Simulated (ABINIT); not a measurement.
# Quasiparticle gap of ZrSe2 (P-3m1) in ABINIT

How does a plane-wave GW calculation on ZrSe2 (P-3m1) run from the first input to the gap?

Method: PBE and many-body steps on it, plane waves, in ABINIT 10.8.3.

**Experimental background.**

- Gap 1.2 eV: fundamental indirect gap, quoted from earlier experiment; bulk crystal (quoted in “Stress-Tuned Optical Transitions in Layered 1T-MX2 (M= Hf, Zr, Sn; X= S, Se) Crystals”, 2022, arxiv:2210.12074).

### 1. Set-up

Symmetry: P-3m1, No. 164, trigonal system. Conventional cell: a = 3.766 Å, b = 3.766 Å, c = 6.150 Å, α = 90.00°, β = 90.00°, γ = 120.00°. Zr has 6 Se at 2.69 Å nearest. Nearest to Se lie 3 Zr at 2.69 Å. Farther neighbours and most contacts between anions are not listed.

 The runs that relaxed it are not among those shown.

### 2. Ground state

This step: ABINIT 10.8.3; DFT, PBE, plane waves, norm-conserving pseudopotentials.

The ground-state density comes first.

run.abi

```
acell 3*1.0 Angstrom
rprim 
  3.765999999623 0.000000000087 0.000000000000
  -1.882999999887 3.261451670282 0.000000000000
  0.000000000000 0.000000000000 6.150000000000
ntypat 2
znucl 40 34
natom 3
typat 1 2 2
xred 
  -0.000000000000 -0.000000000000 0.000000000000
  0.666666666667 0.333333333333 0.741954167627
  0.333333333333 0.666666666667 0.258045832373
pp_dirpath "pseudos"
pseudos "Zr.upf, Se.upf"
ecut 48
ngkpt 6 6 4
nshiftk 1
shiftk 0 0 0
kptopt 1
chksymbreak 0
nband 35
occopt 1
tolvrs 1e-10
nstep 60
prtwf 0
optforces 0
optstress 0
indata_prefix "in"
outdata_prefix "out"
tmpdata_prefix "tmp"
```

On the command line:

```sh
$ OMP_NUM_THREADS=1 mpirun -n 4 abinit run.abi > log
```

Numbers of over 12 decimals in the logs are rounded to 6 here.

Log:

```text
.Version 10.8.3 of ABINIT. v10.8.2 released Aug 2026.

 Symmetries : space group P-3 m 1 (#164); Bravais hP (primitive hexag.)
================================================================================
 Values of the parameters that define the memory need of the present run
     intxc =       0    ionmov =       0      iscf =       7    lmnmax =       6
     lnmax =       6     mgfft =      75  mpssoang =       3    mqgrid =    3625
     natom =       3  nloc_mem =       1    nspden =       1   nspinor =       1
    nsppol =       1      nsym =      12    n1xccc =    2501    ntypat =       2
    occopt =       1   xclevel =       2
-    mband =          35        mffmem =           1         mkmem =           6
       mpw =        8118          nfft =      172800          nkpt =          24
================================================================================
  Rough estimation (10% accuracy) of disk space for files :
================================================================================

--------------------------------------------------------------------------------
------------- Echo of variables that govern the present computation ------------
--------------------------------------------------------------------------------
 -outvars: echo values of preprocessed input variables --------
            acell      1.8897261259E+00  1.8897261259E+00  1.8897261259E+00 Bohr

      chksymbreak           0
             ecut      4.80000000E+01 Hartree
-          fftalg         312

              ixc     -101130
              kpt      0.00000000E+00  0.00000000E+00  0.00000000E+00
                       1.66666667E-01  0.00000000E+00  0.00000000E+00
                       3.33333333E-01  0.00000000E+00  0.00000000E+00
                       5.00000000E-01  0.00000000E+00  0.00000000E+00
                       1.66666667E-01  1.66666667E-01  0.00000000E+00
                       3.33333333E-01  1.66666667E-01  0.00000000E+00
                       3.33333333E-01  3.33333333E-01  0.00000000E+00
                       0.00000000E+00  0.00000000E+00  2.50000000E-01
                       1.66666667E-01  0.00000000E+00  2.50000000E-01
   [... 13 further rows ...]
                       3.33333333E-01  1.66666667E-01  5.00000000E-01
                       3.33333333E-01  3.33333333E-01  5.00000000E-01
         kptrlatt        6    0    0      0    6    0      0    0    4
          kptrlen      4.27002515E+01
P           mkmem           6
            natom           3
            nband          35
            ngfft          48      48      75
             nkpt          24
            nstep          60
             nsym          12
           ntypat           2
              occ      2.000000  2.000000  2.000000  2.000000  2.000000  2.000000
                       2.000000  2.000000  2.000000  2.000000  2.000000  2.000000
                       2.000000  2.000000  2.000000  2.000000  2.000000  2.000000
                       2.000000  2.000000  2.000000  2.000000  2.000000  2.000000
                       2.000000  2.000000  2.000000  2.000000  2.000000  2.000000
                       0.000000  0.000000  0.000000  0.000000  0.000000
        optforces           0
        optstress           0
            prtwf           0
            rprim      3.7659999996E+00  8.7000000000E-11  0.0000000000E+00
[...]
spgroup         164

           tolvrs      1.00000000E-10

             xred      0.0000000000E+00  0.0000000000E+00  0.0000000000E+00
[...]
znucl       40.00000   34.00000

================================================================================

 chkinp: Checking input parameters for consistency.

================================================================================
== DATASET  1 ==================================================================
-   mpi_nproc: 4, omp_nthreads: 1 (-1 if OMP is not activated)

--- !DatasetInfo
iteration_state: {dtset: 1, }
dimensions: {natom: 3, nkpt: 24, mband: 35, nsppol: 1, nspinor: 1, nspden: 1, mpw: 8118, }
cutoff_energies: {ecut:  48.0, pawecutdg:  -1.0, }
electrons: {nelect:   6.00000000E+01, charge:   0.00000000E+00, occopt:   1.00000000E+00, tsmear:   1.00000000E-02, }

 Real(R)+Recip(G) space primitive vectors, cartesian coordinates (Bohr,Bohr^-1):
 R(1)=  7.1167086  0.0000000  0.0000000  G(1)=  0.1405144  0.0811260  0.0000000
 R(2)= -3.5583543  6.1632504  0.0000000  G(2)=  0.0000000  0.1622520  0.0000000
 R(3)=  0.0000000  0.0000000 11.6218157  G(3)=  0.0000000  0.0000000  0.0860451
 Unit cell volume ucvol=  5.0975674E+02 bohr^3
 Angles (23,13,12)=  9.00000000E+01  9.00000000E+01  1.20000000E+02 degrees

 getcut: wavevector=  0.0000  0.0000  0.0000  ngfft=  48  48  75
         ecut(hartree)=     48.000   => boxcut(ratio)=   2.04161

--- Pseudopotential description ------------------------------------------------
- Zr Generated using ONCVPSP code by D. R. Hamann
- 40.00000  12.00000  171031                  znucl, zion, pspdat
12 -101130 2 -1 1622                          pspcod,pspxc,lmax,lloc,mmax
     nproj     2     2     2
  pspatm : epsatm=   18.79874225
         --- l  ekb(1:nproj) -->
[...]
pspatm: atomic psp has been read  and splines computed

- Se Generated using ONCVPSP code by D. R. Hamann
- 34.00000  24.00000  171031                  znucl, zion, pspdat
12 -101130 2 -1 1214                          pspcod,pspxc,lmax,lloc,mmax
     nproj     2     2     2
  pspatm : epsatm=   25.39064422
         --- l  ekb(1:nproj) -->
[...]
pspatm: atomic psp has been read  and splines computed

   4.17480184E+03                                ecore*ucvol(ha*bohr**3)
--------------------------------------------------------------------------------

_setup2: Arith. and geom. avg. npw (full set) are    8099.090    8099.081

================================================================================

--- !BeginCycle
iteration_state: {dtset: 1, }
solver: {iscf: 7, nstep: 60, nline: 4, wfoptalg: 0, }
tolerances: {tolvrs: 1.00E-10, }

     iter   Etot(hartree)      deltaE(h)  residm     vres2
 ETOT  1  -723.37748183420    -7.234E+02 2.333E+00 8.077E+02
 ETOT  2  -727.09089003931    -3.713E+00 4.366E-02 2.801E+03
 ETOT  3  -727.25201958678    -1.611E-01 1.137E-01 4.784E+02
 ETOT  4  -727.28847281423    -3.645E-02 3.372E-02 4.158E+01
 ETOT  5  -727.29252990988    -4.057E-03 9.574E-03 5.635E-02
 ETOT  6  -727.29251782382     1.209E-05 4.859E-03 3.257E-01
 ETOT  7  -727.29253632149    -1.850E-05 2.500E-03 5.493E-03
 ETOT  8  -727.29253597383     3.477E-07 6.172E-03 1.291E-02
 ETOT  9  -727.29253678310    -8.093E-07 3.735E-03 2.467E-05
 ETOT 10  -727.29253678383    -7.324E-10 3.240E-03 7.630E-06
 ETOT 11  -727.29253678412    -2.835E-10 1.016E-03 2.772E-08
 ETOT 12  -727.29253678411     3.183E-12 7.040E-04 1.957E-09
 ETOT 13  -727.29253678412    -9.095E-13 1.982E-04 9.339E-11

 At SCF step   13       vres2   =  9.34E-11 < tolvrs=  1.00E-10 =>converged.

--- !ResultsGS
iteration_state: {dtset: 1, }
comment   : Summary of ground state results
lattice_vectors:
- [  7.1167086,   0.0000000,   0.0000000, ]
- [ -3.5583543,   6.1632504,   0.0000000, ]
- [  0.0000000,   0.0000000,  11.6218157, ]
lattice_lengths: [   7.11671,    7.11671,   11.62182, ]
lattice_angles: [ 90.000,  90.000, 120.000, ] # degrees, (23, 13, 12)
lattice_volume:   5.0975674E+02
convergence: {deltae: -9.095E-13, res2:  9.339E-11, residm:  1.982E-04, diffor:  0.000E+00, }
etotal    :  -7.27292537E+02
entropy   :   0.00000000E+00
fermie    :   2.30515940E-01
cartesian_stress_tensor: null
pressure_GPa: null
xred      :
- [  0.0000E+00,   0.0000E+00,   0.0000E+00, Zr]
- [  6.6667E-01,   3.3333E-01,   7.4195E-01, Se]
- [  3.3333E-01,   6.6667E-01,   2.5805E-01, Se]
cartesian_forces: null
force_length_stats: {min: null, max: null, mean: null, }

 Integrated electronic density in atomic spheres:
 ------------------------------------------------
 Atom  Sphere_radius  Integrated_density
[...]
3        2.00000         21.27608095
================================================================================

 ----iterations are completed or convergence reached----

 Mean square residual over all n,k,spin=   25.955E-08; max=  19.818E-05
 reduced coordinates (array xred) for    3 atoms
       0.000000000000      0.000000000000      0.000000000000
       0.666666666667      0.333333333333      0.741954167627
       0.333333333333      0.666666666667      0.258045832373
 rms dE/dt=  0.0000E+00; max dE/dt=  0.0000E+00; dE/dt below (all hartree)
    1       0.000000000000      0.000000000000      0.000000000000
    2       0.000000000000      0.000000000000      0.000000000000
    3       0.000000000000      0.000000000000      0.000000000000

 cartesian coordinates (angstrom) at end:
    1      0.000000     0.000000     0.000000
    2      1.883000     1.087151     4.563018
    3     -5.033e-11     2.174301     1.586982
 length scales=  1.889726125908  1.889726125908  1.889726125908 bohr
              =  1.000000000000  1.000000000000  1.000000000000 angstroms
 prteigrs : about to open file out_EIG
 Fermi (or HOMO) energy (hartree) =   0.23052   Average Vxc (hartree)=  -0.37181
 Eigenvalues (hartree) for nkpt=  24  k points:
 kpt#   1, nband= 35, wtk=  0.00694, kpt=  0.0000  0.0000  0.0000 (reduced coord)
  -7.38959   -7.38959   -5.16545   -5.16545   -5.16527   -5.16527   -5.16527   -5.16527
  -1.59002   -1.49698   -1.49698   -1.49697   -1.49697   -1.49678   -1.49678   -1.49660
  -1.49660   -1.49660   -1.49660   -0.78338   -0.77907   -0.77907   -0.25896   -0.21178
   0.05188    0.13280    0.13280    0.22931    0.22931    0.23052    0.26812    0.26812
   0.28133    0.38234    0.38235
 prteigrs : prtvol=0 or 1, do not print more k-points.

--- !EnergyTerms
iteration_state     : {dtset: 1, }
comment             : Components of total free energy in Hartree
kinetic             :  3.06782156407327E+02
hartree             :  2.95994926416129E+02
xc                  : -6.77224922427878E+01
Ewald energy        : -3.18931635746135E+02
psp_core            :  8.18979225851587E+00
local_psp           : -7.83761334832308E+02
non_local_psp       : -1.67843949044857E+02
total_energy        : -7.27292536784116E+02
total_energy_eV     : -1.97906381322519E+04
band_energy         : -1.28616469839681E+02

== END DATASET(S) ==============================================================
================================================================================

 -outvars: echo values of variables after computation  --------
           etotal     -7.2729253678E+02
            nband          35
             nkpt          24
          spgroup         164
 [... the other variables as echoed above ...]

 Calculation completed.
```

Run time: 86 s. Hardware: 4 MPI ranks of Arm Neoverse V1, shared host; peak memory 0.49 GiB; 5.7 min of CPU time.

This step gave:

| Quantity | Value |
| --- | --- |
| total energy | -19790.6381 eV |
| gap | 0.1937 eV |
| k of the valence top | 0, 0, 0 |
| k of the conduction bottom | 0.5, 0, 0.5 |
| least direct gap | 1.023 eV |

The gap is indirect, with the least direct gap 0.83 eV higher.

(Part 1 of 3 ends here.)

[Paths, hosts, dates, memory and timing lines, banners, echoed tables and standing remarks are left out of the program output.]

[Logs are printed without paths, hosts, clocks, repeated set-up lines and the standing remarks that a program may print on its own settings, such as how far it seeks lower states.]

[Runs of the session that timed out or met a known fault of the program may be left out.]

[Hosts, paths, dates, database ids (printed as entryN), source tags and the programs' standing remarks are cut or masked in the printed files.]

[G0W0 gaps are taken among the corrected bands and points alone; a level outside them can change the order at an edge.]

[Where the unnamed code stands beside ABINIT at settings called matched, ABINIT's density can come from a denser mesh and the files from another edition; pairs whose starting gaps differed by over 0.03 eV were left out, so agreement reads better than it is.]
